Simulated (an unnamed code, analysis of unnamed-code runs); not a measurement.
# V_O (site 2) in Li3VO4 (Pmn2_1): configuration coordinates and capture (+1/0)

Aim: the energy curves of two charge states of V_O (site 2) in Li3VO4 (Pmn2_1) along the line between their structures, and what follows for transitions and capture. Model: a cell of 256 host atoms with 1 O taken out, both states relaxed beforehand.

Main program and level: unnamed code; plane-wave PAW DFT, LDA; two charge states of a defect supercell on the line between their minima, with what follows for optical transitions and capture.

## Step 1: Set-up

The cell holds 255 atoms: 96 Li, 32 V and 127 O. Its edges and angles: a = 14.362 Å, b = 15.682 Å, c = 16.332 Å, α = 53.3°, β = 61.0°, γ = 65.7°. It derives from Li3VO4 (space group Pmn2_1). Nearest the centre at fractional (0.311, 0.494, 0.756): V110 at 1.89 Å, Li38 at 1.99 Å, Li36 at 1.99 Å, Li105 at 2.10 Å, O62 at 2.76 Å, O120 at 2.80 Å, O119 at 2.81 Å, Li41 at 2.90 Å.

Screening for the image-charge correction: ε∞ = (3.32, 3.19, 3.41), ε0 = (6.21, 5.90, 7.18), computed on the host (DFPT, PBEsol, on the LDA cell), and a cell off the functional's own equilibrium shifts the ionic part.

The cell's shortest repeat is 14.4 Å.

Found beforehand by place-levels on the two relaxed states: the level (+1/0) lies 2.69 eV above the valence top of a gap of 4.10 eV (LDA).

## Step 2: Charge 0 at its own minimum

This point is the zero of the line: the relaxed structure of the state that holds the electron.

Contents of cc1.q0.l0/input.yaml:

```yaml
crystal:
  lattice:
    - [0.0, 10.65620757, 9.62915421]
    - [12.37699514, 0.0, 9.62915421]
    - [12.37699514, 10.65620757, 0.0]
  atoms:
    - { symbol: Li, position: [0.10758540137, 0.39750758697, 0.22613916072] }
    - { symbol: Li, position: [0.35797531373, 0.14784259211, 0.47537884766] }
[... 10 atom lines left out ...]
    - { symbol: V, position: [0.04162782886, 0.4572723054, 0.04326416433] }
[... 18 atom lines left out ...]
    - { symbol: O, position: [0.36893456159, 0.20535068134, 0.04425511239] }
    - { symbol: Li, position: [0.10758852087, 0.39579427581, 0.72746749807] }
[... 2 atom lines left out ...]
    - { symbol: Li, position: [0.39863633106, 0.35244274671, 0.76702070874] }
[... 1 atom line left out ...]
    - { symbol: Li, position: [0.26845804772, 0.48257930681, 0.89723100429] }
[... 2 atom lines left out ...]
    - { symbol: Li, position: [0.17022361869, 0.33396492348, 0.9156481082] }
[... 2 atom lines left out ...]
    - { symbol: Li, position: [0.33583793567, 0.41866262445, 0.58040110025] }
[... 1 atom line left out ...]
    - { symbol: V, position: [0.29255471463, 0.20634913838, 0.79233675827] }
[... 1 atom line left out ...]
    - { symbol: V, position: [0.4569687838, 0.29352776806, 0.95608609628] }
[... 1 atom line left out ...]
    - { symbol: O, position: [0.30158287924, 0.25315186458, 0.85914916897] }
[... 1 atom line left out ...]
    - { symbol: O, position: [0.45678083207, 0.36815482243, 0.62933209606] }
    - { symbol: O, position: [0.1642667669, 0.39045710127, 0.99646100727] }
[... 4 atom lines left out ...]
    - { symbol: O, position: [0.38908371867, 0.41600560692, 0.94692381527] }
[... 1 atom line left out ...]
    - { symbol: O, position: [0.24379380036, 0.30977910618, 0.68926785974] }
[... 1 atom line left out ...]
    - { symbol: O, position: [0.11968931583, 0.45116703199, 0.79845449891] }
[... 2 atom lines left out ...]
    - { symbol: Li, position: [0.35909084875, 0.64761863178, 0.47484732736] }
[... 27 atom lines left out ...]
    - { symbol: O, position: [0.49550840467, 0.56124888338, 0.43716981072] }
[... 8 atom lines left out ...]
    - { symbol: Li, position: [0.2319358225, 0.7747719031, 0.60199581855] }
    - { symbol: Li, position: [0.48125777642, 0.52433116266, 0.85137701052] }
[... 1 atom line left out ...]
    - { symbol: Li, position: [0.42651438431, 0.59581061106, 0.65379174129] }
    - { symbol: Li, position: [0.08527752987, 0.66920954955, 0.8309657519] }
[... 2 atom lines left out ...]
    - { symbol: V, position: [0.2927639862, 0.70858066439, 0.79143058881] }
    - { symbol: V, position: [0.19706876232, 0.54791824368, 0.70170491964] }
[... 3 atom lines left out ...]
    - { symbol: O, position: [0.20464422346, 0.62027869531, 0.88146422161] }
[... 2 atom lines left out ...]
    - { symbol: O, position: [0.41444922655, 0.64038743407, 0.74465403833] }
[... 1 atom line left out ...]
    - { symbol: O, position: [0.2608247263, 0.54978805912, 0.58193112877] }
    - { symbol: O, position: [0.14290705633, 0.6676857406, 0.69984396748] }
[... 3 atom lines left out ...]
    - { symbol: O, position: [0.2443114025, 0.81244547188, 0.68836726596] }
[... 2 atom lines left out ...]
    - { symbol: O, position: [0.36969688002, 0.70848047692, 0.54113083837] }
[... 32 atom lines left out ...]
    - { symbol: Li, position: [0.60738170811, 0.39824974177, 0.7252702264] }
[... 11 atom lines left out ...]
    - { symbol: V, position: [0.54317315508, 0.45818484724, 0.54102847894] }
[... 9 atom lines left out ...]
    - { symbol: O, position: [0.50239557538, 0.30271063375, 0.83360190297] }
[... 48 atom lines left out ...]
    - { symbol: Li, position: [0.98121766227, 0.52215192663, 0.85382200862] }
[... 8 atom lines left out ...]
    - { symbol: O, position: [0.54990208251, 0.50495834263, 0.60921827298] }
[... 12 atom lines left out ...]
    - { symbol: O, position: [0.99321903893, 0.56033994874, 0.93984077197] }
[... 1 atom line left out ...]
    - { symbol: O, position: [0.86995850778, 0.7042108247, 0.54541304315] }
  host:
    repeats: [2, 2, 2]
    atoms:
      - { symbol: Li, position: [0.21530853, 0.79555643, 0.45186853] }
      - { symbol: Li, position: [0.71530853, 0.29555643, 0.95186853] }
      # ... 30 more atoms of the perfect host
basis:
  ecutwfc: 420
  xc_grid: 2
hamiltonian:
  xc: lda
kpoints:
  mp_grid: { grid: [1, 1, 1] }
scf:
  occupations: { method: fermi_dirac, width: 0.01 }
  max_iter: 100
output:
  forces: true
  charged_corrections:
    epsilon: [3.32, 3.19, 3.41]
    static_epsilon: [6.21, 5.9, 7.18]
    defect_position: [0.311329, 0.493684, 0.756316]
  eigenvalues: true
checkpoint:
  read: "../q0.relax_smeared.run"
  write: "../cc1.q0.l0.run"
  compress: false
  write_wavefunctions: false
  write_every: 100000
```

Launch:

```sh
dft run input.yaml --threads 12 --pin off --max-ram 56524MiB --backend cuda --events-out ev --progress --plain --runs-dir out
```

Output:

```text
Engine: dft, aarch64-unknown-linux-gnu
[...]
Pseudopotential: Li, paw, valence charge 3, recommended cutoff 420 eV (normal), Li.paw
Pseudopotential: V, paw, valence charge 13, recommended cutoff 420 eV (normal), V.paw
Pseudopotential: O, paw, valence charge 6, recommended cutoff 420 eV (normal), O.paw
Functional definition: SPW92
[...]
Crystal: 255 atoms, lattice volume = 2540.014 Å³
Basis set: ecut = 420 eV, 49591 PW (Γ), exchange–correlation on 192×216×240 points (8 copies of the dense FFT grid, shifted against one another)
Bands: 988, of which v1, the nominal top of the filled ones, is band 733 counted from 1 (732 counted from 0)
[...]
Space group: P1 (ITA 1), of the structure as read, at distance tolerance 1.4e-4 Å
k-points: 1
[...]
Functional: x = slater, c = lda
SCF iter   1: F=—  HF=-181705.326042 eV  |F-HF|=—  |Δ(HF+E_count)|=         —  Δρ=1.17e-6  dr2=3.25e-8  ethr=7.02e-12  ⟨swp⟩=4.0  Hψ=2459  notcnv=0
preconditioner: auto → Resta (q_TF=auto, 2.489 Å⁻¹)  ε∞=4.9  [insulator: Δε(μ)=1.082 eV  Ē_g=11.905 eV  σ=0.010 eV  W_gap=1.00  n_scr=670 (ndim 8)  ℏωp=23.5 eV  f_vac=0.027  D(μ)=0.00/eV (n_scr^D=0)   [...]
SCF iter   2: F=-181705.326042 eV  HF=-181705.326042 eV  |F-HF|=2.56e-9  |Δ(HF+E_count)|=   2.62e-9  Δρ=7.18e-7  dr2=1.57e-8  ethr=2.22e-12  ⟨swp⟩=3.0  Hψ=1726  notcnv=0
SCF 1 converged in 2 iterations: F = -181705.326042 eV  dr2 = 1.57e-8
[...]
SCF converged after 2 iterations
Free energy (F): -181705.326042 eV
[...]
Fermi energy:    6.814864 eV
--- Per-component energies (eV) ---
[...]
--- Forces (eV/Å), atoms counted from 1 ---
[...]
```

Elapsed: 3.2 s, on 1 × NVIDIA GB200 with 12 threads of Arm Neoverse V2, shared host; peak memory 2.2 GiB; 5.1 s of CPU time.

## Step 3: The two energy curves

The two minima differ in many coordinates; the straight line between them reduces these to one, along which both energy curves can be drawn. Points beyond both ends test how harmonic the wells are.

Structures on the straight line R(λ) = R₀ + λ (R₁ − R₀), with the centre of mass held: λ = 0 is the minimum of charge 0, λ = 1 that of charge +1. Each run starts from a saved state.

One of them, charge +1, moment 1, at λ = -0.5:

cc1.qp1_M1.lm0.5/input.yaml differs from cc1.q0.l0/input.yaml in the positions (at λ = -0.5) and in:

```yaml
total_charge: 1
magnetization:
  spin_polarized: true
  initial_magnetization: 1
  spin_locking: { lock_magnetization: hard }
output:
  forces: true
  charged_corrections:
    epsilon: [3.32, 3.19, 3.41]
    static_epsilon: [6.21, 5.9, 7.18]
    defect_position: [0.311329, 0.493684, 0.756316]
checkpoint:
  read: "../qp1_M1.relax_smeared.run"
  write: "../cc1.qp1_M1.lm0.5.run"
  compress: false
  write_wavefunctions: false
  write_every: 100000
```

Output:

```text
Warning: checkpoint.read: the run can stay near the saved state's solution: 255 site(s) moved relative to the saved geometry (max |Δs| = 4.157e-2 fractional); the SCF starts from the saved state under [...]
[...]
Crystal: 255 atoms, lattice volume = 2540.014 Å³
Basis set: ecut = 420 eV, 49591 PW (Γ), exchange–correlation on 192×216×240 points (8 copies of the dense FFT grid, shifted against one another)
[...]
SCF iter   2: F=—  HF=-181710.264794 eV  |F-HF|=—  |Δ(HF+E_count)|=   1.86e-1  Δρ=3.00e-3 (↑3.00e-3 ↓2.86e-3)  dr2=6.67e-1  dr2_m=1.16e-2  M=1.000 μB ∫|m|=1.241 μB  β_m=0.46  ethr=1.10e-4  ⟨swp⟩=2.5   [...]
SCF iter   3: F=—  HF=-181710.184361 eV  |F-HF|=—  |Δ(HF+E_count)|=   8.04e-2  Δρ=1.87e-3 (↑1.87e-3 ↓1.77e-3)  dr2=3.63e-1  dr2_m=2.16e-3  M=1.000 μB ∫|m|=1.230 μB  β_m=0.47  ethr=4.56e-5  ⟨swp⟩=3.0   [...]
[...]
SCF 1 converged in 15 iterations: F = -181710.118920 eV  dr2 = 3.58e-8
[...]
SCF converged after 15 iterations
[...]
```

Wall time 6.6 s (1 × NVIDIA GB200 with 12 threads); peak memory 2.7 GiB.

One of them, charge 0, at λ = -0.5:

The input cc1.q0.lm0.5/input.yaml has the atoms of cc1.qp1_M1.lm0.5/input.yaml; these sections differ:

```yaml
checkpoint:
  read: "../q0.relax_smeared.run"
  write: "../cc1.q0.lm0.5.run"
  compress: false
  write_wavefunctions: false
  write_every: 100000
```

Left out against it: total_charge and magnetization.

Output:

```text
[...]
Crystal: 255 atoms, lattice volume = 2540.014 Å³
Basis set: ecut = 420 eV, 49591 PW (Γ), exchange–correlation on 192×216×240 points (8 copies of the dense FFT grid, shifted against one another)
[...]
SCF iter   2: F=—  HF=-181705.169017 eV  |F-HF|=—  |Δ(HF+E_count)|=   2.03e-2  Δρ=1.94e-3  dr2=8.60e-2  ethr=1.46e-5  ⟨swp⟩=3.0  Hψ=1947  notcnv=0
[...]
automatic band count: iteration 5 solves 850 bands in place of 988: the levels show a gap, and the empty bands left out lie too high to hold charge; the band table lists the bands solved (type scf.n_e [...]
[...]
SCF iter   7: F=—  HF=-181705.139084 eV  |F-HF|=—  |Δ(HF+E_count)|=   1.66e-4  Δρ=5.41e-5  dr2=7.45e-5  ethr=4.80e-8  ⟨swp⟩=2.0  Hψ=1456  notcnv=0  defer=98
SCF iter   8: F=—  HF=-181705.157393 eV  |F-HF|=—  |Δ(HF+E_count)|=   1.83e-2  Δρ=2.05e-5  dr2=1.13e-5  ethr=5.08e-9  ⟨swp⟩=2.0  Hψ=1551  notcnv=0  defer=97
[...]
SCF 1 converged in 12 iterations: F = -181705.157394 eV  dr2 = 5.08e-8
[...]
SCF converged after 12 iterations
[...]
```

Run time: 3.7 s. Hardware: 1 × NVIDIA GB200 with 12 threads; peak memory 2.1 GiB; 6.5 s of CPU time.

Energies over each state's lowest point (eV):

```
    λ  Q (amu½ Å)  charge +1, moment 1  charge 0
 -0.5      -1.113               1.3739    0.1686
-0.25      -0.557               0.9273    0.0399
    0       0.000               0.5791    0.0000
 0.25       0.557               0.3201    0.0354
  0.5       1.113               0.1412    0.1329
 0.75       1.670               0.0356    0.2814
    1       2.226               0.0000    0.4745
 1.25       2.783               0.0378    0.7129
  1.5       3.339               0.1624    1.0083
```

The 18 points took 91 s together, 5 s each at the median.

On a common scale the upper curve is charge +1 with an electron at the conduction bottom, so its minimum is set 1.42 eV (gap less level) over that of charge 0.

## Step 4: Configuration-coordinate diagram

Each curve is fitted by a parabola E = ½ Ω² Q² through its own minimum; ħΩ is the phonon energy of the one effective mode and S = relaxation energy / ħΩ its Huang–Rhys factor.

ΔQ = 2.226 amu½ Å, ΔR = 0.718 Å, so the mode's mass is 9.6 amu. Point groups read at 0.1 Å tolerance: m (lower state), m (upper state).

```
              state  ħΩ (meV)  relaxation energy (eV)      S  largest miss of the parabola (meV)
charge +1, moment 1      31.8                   0.579  18.19                                21.9
           charge 0      27.8                   0.474  17.08                                54.3
```

The fit is rough: for the upper state it misses by up to 22 meV, the two points next to the minimum give ħΩ = 31 meV, and relaxation energy and ΔQ alone give 31 meV; for the lower state it misses by up to 54 meV, the two points next to the minimum give ħΩ = 32 meV, and relaxation energy and ΔQ alone give 28 meV.

Move from the lower to the upper state's minimum by atom:

| atom | x (Å) | y (Å) | z (Å) | size |
| --- | --- | --- | --- | --- |
| Li105 | 0.000 | 0.110 | 0.435 | 0.449 |
| Li36 | -0.189 | 0.194 | -0.043 | 0.274 |
| Li38 | 0.188 | 0.193 | -0.042 | 0.273 |
| O250 | 0.000 | 0.014 | -0.117 | 0.118 |
| Li226 | -0.054 | 0.035 | 0.046 | 0.079 |
| Li228 | 0.054 | 0.036 | 0.045 | 0.079 |
| Li98 | -0.024 | -0.072 | 0.005 | 0.076 |
| Li100 | 0.024 | -0.072 | 0.005 | 0.076 |
| O58 | 0.009 | 0.065 | 0.026 | 0.071 |
| O182 | -0.009 | 0.065 | 0.027 | 0.071 |
| O62 | 0.000 | -0.006 | 0.067 | 0.067 |
| Li170 | -0.015 | 0.055 | 0.007 | 0.057 |

## Step 5: Vertical changes of charge, corrected

In an optical transition the ions can't follow, so only the electrons screen the change of charge; place-levels corrects the end points with that in mind.

Contents of cc1.vertical.yaml:

```yaml
host:
  run: host.point.run
  levels_from: { run: edges.point.run }
states: [qp1_M1.point.run, q0.point.run]
geometry_from:
  qp1_M1.point.run: qp1_M1.relax_smeared.run
  q0.point.run: q0.relax_smeared.run
  host.point.run: host.relax.run
  cc1.qp1_M1.l1.run: qp1_M1.relax_smeared.run
  cc1.q0.l0.run: q0.relax_smeared.run
chemical_potentials:
  O:
    energy: -552.351713
    dataset: "<sha256 of the dataset>"
epsilon: [3.32, 3.19, 3.41]
static_epsilon: [6.21, 5.9, 7.18]
vertical:
  - { from: cc1.qp1_M1.l1.run, to: cc1.q0.l1.run, alignment: { sites: { defect_position: [0.311329, 0.493684, 0.756316] } } }
  - { from: cc1.q0.l0.run, to: cc1.qp1_M1.l0.run, alignment: { sites: { defect_position: [0.311329, 0.493684, 0.756316] } } }
```

Launch:

```sh
dft place-levels cc1.vertical.yaml -- --threads 12 --pin off --max-ram 56524MiB --backend cuda --max-vram 157GiB
```

Output:

```text
[... repeated set-up lines and file paths are left out, and long positions are rounded to six places ...]
(+1/0) 2.685 eV above the valence edge, 1.418 eV under the conduction edge
formation energy of charge +1: +3.352 eV with the Fermi level at the valence edge
formation energy of charge 0: +6.038 eV with the Fermi level at the valence edge
vertical +1 to 0: -0.730 eV against the conduction edge, +3.372 eV against the valence edge
  from vertical[0].from (cc1.qp1_M1.l1.run) to vertical[0].to (cc1.q0.l1.run): correction +0.025 eV (with +0.009 eV of the moments' energy among images, +0.000 omitted), at epsilon [3.32, 3.19, 3.41], the first's at [6.21, 5.9, 7.18]; [...]
  one-particle level at charge +1: +2.369 eV over the valence edge, correction -0.411 eV
  of that level: its mesh has one k-point along a cell vector, or a list of points, so that it can be tenths of an eV off: output.eigenstates.nscf_kmesh removes part of the error, and two divisions an axis in kpoints.mp_grid remove most of it
  one-particle level at charge 0: +4.200 eV over the valence edge, correction +0.461 eV
[...]
vertical 0 to +1: +2.220 eV against the conduction edge, -1.883 eV against the valence edge
  from vertical[1].from (cc1.q0.l0.run) to vertical[1].to (cc1.qp1_M1.l0.run): correction +0.411 eV (with +0.000 eV of the moments' energy among images, +0.004 omitted), at epsilon [3.32, 3.19, 3.41]; [...]
  one-particle level at charge 0: +3.011 eV over the valence edge, correction +0.028 eV
[...]
one-particle level at charge +1: +0.752 eV over the valence edge, correction -0.850 eV
[...]
edges by lda of host.levels_from (edges.point.run), its mesh sampled to repeats of 26.64 Å (the valence edge +0.000 eV and the conduction edge -0.000 eV from those of the host's own run), gap 4.103 eV; the host is sampled to repeats of 14.36 Å
  the defect's cells are sampled to repeats of 14.36 Å, like sampling
  charge +1: -181711.3028 eV with its correction of +0.190 eV, at epsilon [6.21, 5.9, 7.18], aligned at sites: -0.0476 eV, mean over 107 atomic sites at or beyond 7.18 Å from the defect at [0.3113, 0.4937, 0.7563], with +0.000676 for the charge's moments and [...]
  charge 0: +0.002 eV for its dipole among its images, +0.000 omitted
  of states[0] (qp1_M1.point.run): how wide its charge is, is not read beside other atoms or cores, and a band state would take no correction. [...]
```

The job ended after 0.81 s (12 threads).

Vertical changes of charge, corrected (eV). The first two columns give the cost with the electron taken from or given to that edge; the vertical level is the first column, with its sign turned where an electron leaves. One-particle levels count from the valence top, with their correction in brackets; a star marks one that the program finds not clear of the host's bands.

| charges | cost, electron at the valence top | cost, electron at the conduction bottom | correction | one-particle level, first charge | second charge |
| --- | --- | --- | --- | --- | --- |
| +1 to 0 | 3.37 | -0.73 | 0.02 | 2.37 (-0.41) | 4.20 (+0.46) * |
| 0 to +1 | -1.88 | 2.22 | 0.41 | 3.01 (+0.03) | 0.75 (-0.85) |

## Step 6: Orbitals for the electron–phonon coupling

The coupling needs overlaps of orbitals at neighbouring structures, which the program takes from norm-conserving runs with a tight threshold. They are made at the minimum of charge 0, the less charged state, and at four steps along the line, two short and two twice as long. The cutoff is set under the files' recommended 1143 eV to save time; its effect on the coupling is not tested here.

The input cc1.nc0/input.yaml has the atoms of cc1.q0.l0/input.yaml; these sections differ:

```yaml
crystal:
  symmetry: { detect: false }
basis:
  xc_grid: 2
  ecutwfc: 820
hamiltonian:
  xc: lda
  pseudopotentials: { kind: nc }
scf:
  occupations: { method: fermi_dirac, width: 0.01 }
  max_iter: 120
  lower_state_search: "off"
  n_extra_bands: 158
  convergence: { dr2_threshold: "1.0e-12 eV" }
output:
  orbitals: { bands: [v30, c30], seedname: "../cc1.nc0" }
  eigenstates: { localisation: true }
checkpoint:
  write: "../cc1.nc0.run"
  compress: false
  write_wavefunctions: true
  write_every: 100000
```

Left out against it: crystal.host.

Launch:

```sh
dft run input.yaml --threads 12 --pin off --max-ram 56524MiB --backend cuda --events-out ev --progress --plain --runs-dir out
```

Output:

```text
Warning: basis.ecutwfc = 820 eV is below the records' recommended 1142.878222 eV, and the density's cutoff is lower with it unless basis.ecutrho_ratio is high enough to keep the records' density cutof [...]
[...]
Crystal: 255 atoms, lattice volume = 2540.014 Å³
Basis set: ecut = 820 eV, 135405 PW (Γ), exchange–correlation on 270×300×320 points (8 copies of the dense FFT grid, shifted against one another)
[...]
SCF iter  26: F=—  HF=-140185.155998 eV  |F-HF|=—  |Δ(HF+E_count)|=  8.73e-11  Δρ=9.86e-9  dr2=2.76e-12  ethr=1.00e-12  ⟨swp⟩=2.0  Hψ=1084  notcnv=0  defer=94
SCF iter  27: F=-140185.155998 eV  HF=-140185.155998 eV  |F-HF|=5.82e-11  |Δ(HF+E_count)|=  5.82e-11  Δρ=5.19e-9  dr2=7.24e-13  ethr=1.00e-12  ⟨swp⟩=12.0  Hψ=4065  notcnv=0
Converged-ψ floor refinement (derivative, response, wavefunction or occupation consumer): ⟨swp⟩=7.0  Hψ=2385  notcnv=0
SCF 1 converged in 27 iterations: F = -140185.155998 eV  dr2 = 7.24e-13
SCF converged after 27 iterations
Free energy (F): -140185.155998 eV
[...]
Fermi energy:    6.814755 eV
[...]
```

Elapsed: 8.6 s, on 1 × NVIDIA GB200 with 12 threads; peak memory 3.2 GiB; 39 s of CPU time.

Levels next to the filling edge (bands from 0):

```csv
spin,band,energy (eV),occupation,spread over (atoms)
both,727,3.156,2.00,109.7
both,728,3.164,2.00,109.6
both,729,3.164,2.00,131.1
both,730,3.172,2.00,119.9
both,731,3.215,2.00,108.1
both,732,6.267,2.00,2.9
both,733,7.369,0.00,20.0
both,734,7.373,0.00,29.2
both,735,7.395,0.00,30.0
both,736,7.399,0.00,15.9
both,737,7.406,0.00,18.6
```

The displaced runs:

```
Q (amu½ Å)    outcome  energy less the first (meV)   time
   -0.1488  converged                         2.65  5.7 s
   -0.0744  converged                         0.63  5.7 s
    0.0744  converged                         0.73  6.7 s
    0.1488  converged                         2.79  5.2 s
```

(Part 1 of 2 ends here.)

[Logs are printed without paths, hosts, clocks, repeated set-up lines and the standing remarks that a program may print on its own settings, such as how far it seeks lower states.]

[Hosts, paths, dates, database ids (printed as entryN), source tags and the programs' standing remarks are cut or masked in the printed files.]

[For some hosts the program warned that the k-mesh of the response run may be too coarse for force constants and the static dielectric constant; such warnings are not shown here.]
